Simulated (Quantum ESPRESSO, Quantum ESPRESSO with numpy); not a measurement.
# InP: electron mobility, acoustic against temperature, fitted and tested on a withheld row

The database entry behind the starting cell differs from later determinations by our own check (0.1 to 0.3 % short, probably kX units), so it need not match the best structure at ambient conditions.

System: InP, 1 In and 1 P in the cell, space group F-43m. Cell as run: a = 4.144, b = 4.144, c = 4.144 Å, angles 60.0, 60.0, 60.0°, 2 atoms. From the study “What limits the mobility in InP”.

Method: DFT LDA, scalar-relativistic, plane waves, GBRV ultrasoft pseudopotentials (Quantum ESPRESSO 7.5). Settings shared by all rows: cutoff 40 Ry, fixed occupations. The continuum model cannot tell whether a carrier traps itself on a few atoms, as holes do in many halides and oxides. Two models stand side by side: the polaron model dresses the carrier and counts polar modes alone, while the relaxation-time model keeps the bare mass and adds acoustic and impurity scattering, so their mobilities need not agree. Hellwarth's formula also reads low where kT is well under the phonon energy, by about 3kT/2ħω. These are closed-form models on parabolic, isotropic bands, good for trends.

Models at n = N_ionised = 1e16 cm^-3; no intervalley or optical deformation scattering.

Computed values, one withheld:

```
temperature (K)  electron mobility, acoustic (cm²/Vs)
            100                               2030000
            150                               1120000
            200                                735000
            300                                403000
            400                                     ?
            500                                188000
            700                                114000
```

Fit the rows given and predict the electron mobility, acoustic at temperature = 400 K.

**Law.** Phonon-limited mobilities often follow a power of the temperature over a limited range, a straight line of ln μ against ln T. Only rows from 200 K up are used. In symbols, ln μ = c0 + c1 ln T, with electron mobility, acoustic in cm²/Vs.

**Fit.** Least squares on 4 rows: the means are 5.94195 for ln T and 12.5506 for ln μ; the sums about the means are Sxx = 0.916402 and Sxy = -1.36384. So c1 = Sxy/Sxx = -1.4883 and c0 = 12.5506 − c1 × 5.94195 = 21.394.

```
temperature (K)    ln T     ln μ  computed       fit  computed − fit
            200  5.2983  13.5076    735000  735672.3          -672.3
            300  5.7038  12.9067    403000  402332.6           667.4
            500  6.2146  12.1442    188000  188115.4          -115.4
            700  6.5511  11.6440    114000  114005.0            -5.0
```

The exponent is c1 = -1.49, so μ goes as T^-1.5 over this range. This recovers the T^(−3/2) law that the deformation-potential formula has built in.

**Prediction.** At temperature = 400 K, ln T = 5.9915, the fit gives ln μ = 12.4769, so the law predicts 262196.8 cm²/Vs. The computed value is 262000 cm²/Vs, 196.8 below the prediction (0.1 % of it). The row lies between fitted rows, so this is an interpolation.

Wall times in the study that this comes from, which may hold more runs than are used here (LDA, InP, 2 atoms, cutoff 40 Ry), on shared hosts:

| program | run | k-mesh | dense mesh | hardware | runs | wall time |
| --- | --- | --- | --- | --- | --- | --- |
| Quantum ESPRESSO's pw.x | SCF | 6×6×6 | – | 4 MPI ranks of Arm Neoverse V2 | 1 | 2.2 s |
| Quantum ESPRESSO's pw.x | SCF | 10×10×10 | – | 4 MPI ranks of Arm Neoverse V2 | 1 | 5.1 s |
| Quantum ESPRESSO's pw.x | states at fixed density | 20×20×20 | 20×20×20 | 4 MPI ranks of Arm Neoverse V2 | 1 | 22 s |
| Quantum ESPRESSO's pw.x | bands at fixed density | – | – | 4 MPI ranks of Arm Neoverse V2 | 8 | 1.1 to 13 s each |
| Quantum ESPRESSO's pw.x | SCF | 8×8×8 | – | 4 MPI ranks of Arm Neoverse V2 | 4 | 3.5 to 5.2 s each |
| Quantum ESPRESSO's pw.x | relaxation of atoms | 8×8×8 | – | 4 MPI ranks of Arm Neoverse V2 | 2 | 18 s each |
| Quantum ESPRESSO's ph.x | phonons by linear response | 10×10×10 | – | 4 MPI ranks of Arm Neoverse V2 | 1 | 66 s |
| Quantum ESPRESSO's dynmat.x | zone-centre modes, IR and Raman | 10×10×10 | – | 1 thread of Arm Neoverse V2 | 2 | 0.47 s each |

Each time is that of one step. Some steps read the files of earlier runs, which need not all be listed here.

[Launcher and loader lines and one remark on files are left out of these logs.]

[Logs are printed without paths, hosts, clocks, repeated set-up lines and the standing remarks that a program may print on its own settings, such as how far it seeks lower states.]

[Hosts, paths, dates, database ids (printed as entryN), source tags and the programs' standing remarks are cut or masked in the printed files.]
